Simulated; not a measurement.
## Ga_i (4-fold void) in GaN (F-43m), charge +3

How does the lattice of GaN (F-43m) respond to Ga_i (4-fold void) at charge +3, and which states lie at the filling edge? The model is a cell of 54 host atoms with 1 Ga put in.

Main program and level: unnamed code; plane-wave PAW DFT, r2SCAN and HSE06; relaxation and single points of a defect supercell at fixed charge in a uniform background.

This is a report of a sequence of runs, with most program output left out.

## 1. Starting point

The cell holds 55 atoms: 28 Ga and 27 N. Its edges and angles: a = 9.542 Å, b = 9.542 Å, c = 9.542 Å, α = 60.0°, β = 60.0°, γ = 60.0°. It derives from GaN (space group F-43m). Nearest the centre at fractional (0.167, 0.833, 0.833): Ga55 at 0.00 Å, N14 at 1.95 Å, N6 at 1.95 Å, N36 at 1.95 Å, N18 at 1.95 Å, Ga35 at 2.25 Å, Ga23 at 2.25 Å, Ga13 at 2.25 Å. The cell carries charge +3.

As a file:

```xyz
55
Lattice="0.0000 6.7473 6.7473 6.7473 0.0000 6.7473 6.7473 6.7473 0.0000" Properties=species:S:1:pos:R:3 pbc="T T T"
Ga    0.0000    0.0000    0.0000
N     1.1245    1.1245    1.1245
Ga    2.2491    2.2491    0.0000
N     3.3736    3.3736    1.1245
Ga    4.4982    4.4982    0.0000
N     5.6227    5.6227    1.1245
Ga    2.2491    0.0000    2.2491
N     3.3736    1.1245    3.3736
Ga    4.4981    2.2491    2.2491
N     5.6228    3.3736    3.3736
Ga    6.7473    4.4982    2.2491
N     7.8719    5.6227    3.3736
Ga    4.4982    0.0000    4.4982
N     5.6227    1.1245    5.6227
Ga    6.7473    2.2491    4.4982
N     7.8719    3.3736    5.6227
Ga    8.9964    4.4982    4.4982
N    10.1209    5.6227    5.6227
Ga    0.0000    2.2491    2.2491
N     1.1245    3.3736    3.3736
Ga    2.2491    4.4981    2.2491
N     3.3736    5.6228    3.3736
Ga    4.4982    6.7473    2.2491
N     5.6227    7.8719    3.3736
Ga    2.2491    2.2491    4.4981
N     3.3736    3.3736    5.6228
Ga    4.4981    4.4981    4.4981
N     5.6228    5.6228    5.6228
Ga    6.7473    6.7473    4.4981
N     7.8719    7.8719    5.6228
Ga    4.4982    2.2491    6.7473
N     5.6227    3.3736    7.8719
Ga    6.7473    4.4981    6.7473
N     7.8719    5.6228    7.8719
Ga    8.9964    6.7473    6.7473
N    10.1209    7.8719    7.8719
Ga    0.0000    4.4982    4.4982
N     1.1245    5.6227    5.6227
Ga    2.2491    6.7473    4.4982
N     3.3736    7.8719    5.6227
Ga    4.4982    8.9964    4.4982
N     5.6227   10.1209    5.6227
Ga    2.2491    4.4982    6.7473
N     3.3736    5.6227    7.8719
Ga    4.4981    6.7473    6.7473
N     5.6228    7.8719    7.8719
Ga    6.7473    8.9964    6.7473
N     7.8719   10.1209    7.8719
Ga    4.4982    4.4982    8.9964
N     5.6227    5.6227   10.1209
Ga    6.7473    6.7473    8.9964
N     7.8719    7.8719   10.1209
Ga    8.9964    8.9964    8.9964
N    10.1209   10.1209   10.1209
Ga   11.2454    6.7473    6.7473
```

Known beforehand: the electronic dielectric constant, 6.00, and the static one, 10.56, computed on the host (DFPT, PBEsol).

The cell's shortest repeat is 9.5 Å.

## 2. Relaxing the atoms, r2SCAN

Each atom starts 0.05 Å or so off its site in a random direction: a symmetric start keeps its symmetry, and would miss off-centre moves and Jahn–Teller distortions. Forces are taken on a 2×2×2 shifted mesh. The cell holds 3 electrons fewer than the neutral one, with a uniform background that keeps it neutral on the whole.

File qp3.relax/input.yaml:

```yaml
crystal:
  lattice:
    - [0.0, 2.24909695, 2.24909695]
    - [2.24909695, 0.0, 2.24909695]
    - [2.24909695, 2.24909695, 0.0]
  atoms:
    - { symbol: Ga, position: [0.0, 0.0, 0.0] }
    - { symbol: "N", position: [0.25, 0.25, 0.25] }
  supercell: [3, 3, 3]
  defects:
    - { interstitial: { symbol: Ga, position: [0.166667, 0.833333, 0.833333] } }
total_charge: 3
basis:
  ecutwfc: 500
  xc_grid: 2
hamiltonian:
  xc: r2scan
  pseudopotentials: { kind: paw, paw: { folder: soft_1 } }
kpoints:
  mp_grid: { grid: [2, 2, 2], shift: [0.5, 0.5, 0.5] }
scf:
  occupations: { method: fixed }
  max_iter: 60
output:
  forces: true
  charged_corrections:
    epsilon: 6.0
    static_epsilon: 10.56
    defect_position: [0.166667, 0.833333, 0.833333]
relax:
  f_tol: 0.02
  max_steps: 60
  random_displacement: { amplitude: 0.05, seed: 772 }
checkpoint:
  write: "../qp3.relax.run"
  compress: false
  write_wavefunctions: true
  write_every: 100000
```

On the command line:

```console
> dft run input.yaml --threads 32 --pin off --max-ram 84787MiB --backend cuda --events-out ev --progress --plain --runs-dir out --max-vram 78GiB
```

Elapsed: 6.8 s, on 1 × NVIDIA GB200 with 32 threads of Arm Neoverse V2, shared host; peak memory 2.2 GiB.

Relaxation path:

```tsv
step	energy less that of the first step (eV)	largest force component (eV/Å)
1	0.0000	9.1823
2	-5.4055	3.5876
3	-6.5425	0.1254
4	-6.5457	0.0098
5	-6.5457	0.0098
```

The atoms that moved most (Å, from the sites as typed, ahead of the random displacement, the mean shift of all atoms taken out):

```tsv
atom	dx	dy	dz	length
Ga35	-0.240	0.000	0.000	0.240
Ga23	0.000	0.000	0.240	0.240
Ga31	0.000	0.240	0.000	0.240
Ga1	0.240	0.000	0.000	0.240
Ga13	0.000	0.000	-0.240	0.240
Ga5	0.000	-0.240	0.000	0.240
Ga17	-0.026	-0.026	-0.026	0.046
N24	0.026	0.026	0.027	0.045
```

The largest force component ends at 0.0098 eV/Å, within the tolerance of 0.02 eV/Å. The energy fell by 6.55 eV, counted from the randomly displaced start.

Neighbours of Ga55 at the end:

```tsv
atom	distance (Å)
N36	1.909
N14	1.909
N6	1.909
N18	1.909
Ga5	2.489
Ga1	2.489
Ga13	2.489
Ga23	2.489
Ga31	2.489
Ga35	2.489
```

## 3. Single point on the relaxed structure

This run also reports how far each state near the gap is spread.

File qp3.semi/input.yaml:

```yaml
crystal:
  checkpoint: "../qp3.relax.run"
  host: checkpoint
total_charge: 3
basis:
  ecutwfc: 500
  xc_grid: 2
hamiltonian:
  xc: r2scan
  pseudopotentials: { kind: paw, paw: { folder: soft_1 } }
kpoints:
  mp_grid: { grid: [2, 2, 2], shift: [0.5, 0.5, 0.5] }
scf:
  occupations: { method: fixed }
  max_iter: 60
output:
  forces: true
  charged_corrections:
    epsilon: 6.0
    static_epsilon: 10.56
    defect_position: [0.166667, 0.833333, 0.833333]
  eigenvalues: true
  eigenstates: { localisation: true }
checkpoint:
  read: "../qp3.relax.run"
  write: "../qp3.semi.run"
  compress: false
  write_wavefunctions: false
  write_every: 100000
```

The job ended after 2 s (1 × NVIDIA GB200 with 32 threads; peak memory 1.6 GiB; 14 s of CPU time).

States next to the filling edge at the first k-point, on the run's own zero (eigenstates.tsv). The participation number counts the atoms that a state is spread over, of 55; bands count from 0.

```tsv
spin	band	energy (eV)	occupation	participation	largest share on	share
both	242	9.023	2.00	28.6	N16	0.05
both	243	9.038	2.00	21.6	N46	0.13
both	244	9.239	2.00	34.4	N46	0.06
both	245	9.239	2.00	34.4	N46	0.06
both	246	9.711	2.00	29.9	N44	0.07
both	247	9.711	2.00	29.9	N28	0.07
both	248	12.400	0.00	46.4	Ga55	0.04
both	249	13.852	0.00	30.7	Ga55	0.09
both	250	14.132	0.00	39.4	Ga31	0.06
both	251	14.133	0.00	39.4	Ga23	0.06
both	252	14.174	0.00	30.1	N18	0.10
```

Under r2SCAN at the first k-point of a 2×2×2 shifted mesh, the highest filled state is spread over 30 of 55 atoms, and the lowest empty one, 2.69 eV above it, is spread over 46 of 55 atoms.

## 4. Single point on the relaxed structure, HSE06

Exact exchange opens the gap and lessens the self-interaction that spreads bound carriers; this run is a single point, since a relaxation would cost many times more. This run also reports how far each state near the gap is spread.

qp3.hybm/input.yaml, as its differences from qp3.semi/input.yaml of step 3:

```diff
@@ -5,6 +5,6 @@
 basis:
-  ecutwfc: 500
+  ecutwfc: 420
   xc_grid: 2
 hamiltonian:
-  xc: r2scan
+  xc: hse06
   pseudopotentials: { kind: paw, paw: { folder: soft_1 } }
@@ -24,4 +24,3 @@
 checkpoint:
-  read: "../qp3.relax.run"
-  write: "../qp3.semi.run"
+  write: "../qp3.hybm.run"
   compress: false
```

The job ended after 18 s (1 × NVIDIA GB200 with 32 threads; peak memory 3.5 GiB).

Under HSE06 at a 2×2×2 shifted mesh the largest force component on this structure is 0.09 eV/Å.

Under HSE06 at the first k-point of a 2×2×2 shifted mesh, the highest filled state is spread over 30 of 55 atoms, and the lowest empty one, 3.51 eV above it, is spread over 47 of 55 atoms.

From the caveats of place-levels on the HSE06 run of this state at a 2×2×2 shifted mesh, each cut to its opening words:

- charge +3: how wide its charge is, is not read beside other atoms or cores, and a band state would take no correction
- charge +3: its alignment with the host at atomic sites is doubtful: the mean over the far sites moves by -0.1356 eV from their farther parts to their nearer, more than [...]

## 5. Results

- charge: +3
- total moment: none, the run has no spin polarisation
- energy gained in the first finished relaxation of this state as set up: 6.55 eV, from the start as set up
- largest displacement from the places given at the start (r2SCAN): 0.24 Å
- neighbours of Ga55 (r2SCAN): N 1.91, N 1.91, N 1.91, N 1.91, Ga 2.49, Ga 2.49, Ga 2.49, Ga 2.49, Ga 2.49, Ga 2.49 Å
- correction by place-levels, image charge and alignment (HSE06): 3.11 eV
- highest filled state at the first k-point (r2SCAN, 2×2×2 shifted mesh): spread over 30 of 55 atoms
- lowest empty state at the first k-point (r2SCAN, 2×2×2 shifted mesh): 2.69 eV above it, spread over 46 of 55 atoms
- highest filled state at the first k-point (HSE06, 2×2×2 shifted mesh): spread over 30 of 55 atoms
- lowest empty state at the first k-point (HSE06, 2×2×2 shifted mesh): 3.51 eV above it, spread over 47 of 55 atoms

What this shows: At charge +3 the cell relaxes by 6.55 eV from its start (a figure that depends in part on that start) in its first finished relaxation; after the last one (r2SCAN) atoms stand up to 0.24 Å from the places given at the start; at the first k-point (r2SCAN, 2×2×2 shifted mesh) the highest filled state is spread over 30 of 55 atoms and the lowest empty one lies 2.69 eV above it. place-levels (HSE06) holds charge +3 at 0 μB, and puts (+3/+2) at 2.93 eV above the valence top, with a gap of 3.00 eV. The energy fell by 6.546 eV from the randomly displaced start; against the sites as typed, Ga35 ends farthest off, by 0.24 Å, once the mean shift is taken out. Limits (r2SCAN results): r2SCAN makes the gap too small and tends to spread out bound carriers.

[Logs are printed without paths, hosts, clocks, repeated set-up lines and the standing remarks that a program may print on its own settings, such as how far it seeks lower states.]

[Hosts, paths, dates, database ids (printed as entryN), source tags and the programs' standing remarks are cut or masked in the printed files.]

[A defect's name tells the site on which it was built; relaxed atoms can leave that site.]

[For some hosts the program warned that the k-mesh of the response run may be too coarse for force constants and the static dielectric constant; such warnings are not shown here.]
